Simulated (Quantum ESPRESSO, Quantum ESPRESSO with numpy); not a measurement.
Records of electronic-structure calculations.

```
Carriers in SnO2 (Cassiterite)
1.0
     4.73800    0.00000    0.00000
     0.00000    4.73800    0.00000
     0.00000    0.00000    3.18650
Sn O
2 4
Direct
  0.00000 0.00000 0.00000
  0.50000 0.50000 0.50000
  0.30710 0.30710 0.00000
  0.19290 0.80710 0.50000
  0.69290 0.69290 0.00000
  0.80710 0.19290 0.50000
# method: DFT LDA, scalar-relativistic, plane waves, PseudoDojo norm-conserving pseudopotentials
# program: Quantum ESPRESSO 7.5 and Quantum ESPRESSO with numpy post-processing
# settings of one run: cutoff 84 Ry, 6×6×8 k-mesh, fixed occupations, 38 bands
# cost: 4 runs, 4.1 min in all on 4 MPI ranks of Intel Xeon at 2.70GHz, shared host (the runs of this entry)
# notes: Semilocal functionals usually give gaps that are too small, and light masses that are too light along with them. Spin–orbit coupling is left out, which can shift and split bands of the heavier elements.
# gap: 1.126 eV, direct
# valence-band maximum: Γ
# conduction-band minimum: Γ
# electron masses (mₑ): 0.18, 0.203, 0.203
# hole masses (mₑ): 1.26, 1.26, 1.75
# Seebeck coefficient at 300 K, p-type 1e19 cm⁻³ (x, y, z): 345, 345, 347 µV/K
```

[Launcher and loader lines and one remark on files are left out of these logs.]

[Logs are printed without paths, hosts, clocks, repeated set-up lines and the standing remarks that a program may print on its own settings, such as how far it seeks lower states.]

[Hosts, paths, dates, database ids (printed as entryN), source tags and the programs' standing remarks are cut or masked in the printed files.]
